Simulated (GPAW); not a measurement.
**Energy-loss spectra of MgS (Niningerite) at finite momentum**

Symmetry: Fm-3m, No. 225, cubic system. Conventional cell: a = 5.203 Å, b = 5.203 Å, c = 5.203 Å, α = 90.00°, β = 90.00°, γ = 90.00°. Nearest to S lie 6 Mg at 2.60 Å. Nearest to Mg lie 6 S at 2.60 Å. Farther neighbours and most contacts between anions are not listed.

```
S Mg
1.0
     0.00000    2.60165    2.60165
     2.60165    0.00000    2.60165
     2.60165    2.60165    0.00000
S Mg
1 1
Direct
  0.50000 0.50000 0.50000
  0.00000 0.00000 0.00000
```

```
method                                                                                              : DFT, LDA, plane-wave PAW (GPAW data sets), scalar-relativistic, RPA, finite momentum transfer (and 3 further levels or steps)
program                                                                                             : GPAW 26.7.0
settings of one run                                                                                 : response mesh 13×13×13, line width 0.1 eV, local field cutoff 80 eV, cutoff 400 eV, momentum 0.161 Å⁻¹, RPA kernel
cost                                                                                                : 4 runs, 2.5 min in all on 1 thread of Arm Neoverse V1, shared host (the runs of this entry)
notes                                                                                               : The window ends at 28 eV, and stronger loss can lie above it. Excitons are missing, and the LDA gap shifts the onset of loss.
centre of weight of the strongest loss peak in the window (loss at finite momentum, q = 0.16 per Å) : 17.7 eV
centre of weight of the strongest loss peak in the window (loss with ALDA, q = 0.48 per Å)          : 18.7 eV
```

At q = 0.16 Å⁻¹ the loss function has distinct maxima near 17.3 eV.  Loss at finite momentum: the centre of weight of the main loss peak, taken over the points above half height, moves from 17.7 eV at q = 0.16 Å⁻¹ to 19.8 eV at 0.64 Å⁻¹.

[Machine, clock and banner lines and Python warnings are left out of the logs.]

[Logs are printed without paths, hosts, clocks, repeated set-up lines and the standing remarks that a program may print on its own settings, such as how far it seeks lower states.]

[Hosts, paths, dates, database ids (printed as entryN), source tags and the programs' standing remarks are cut or masked in the printed files.]
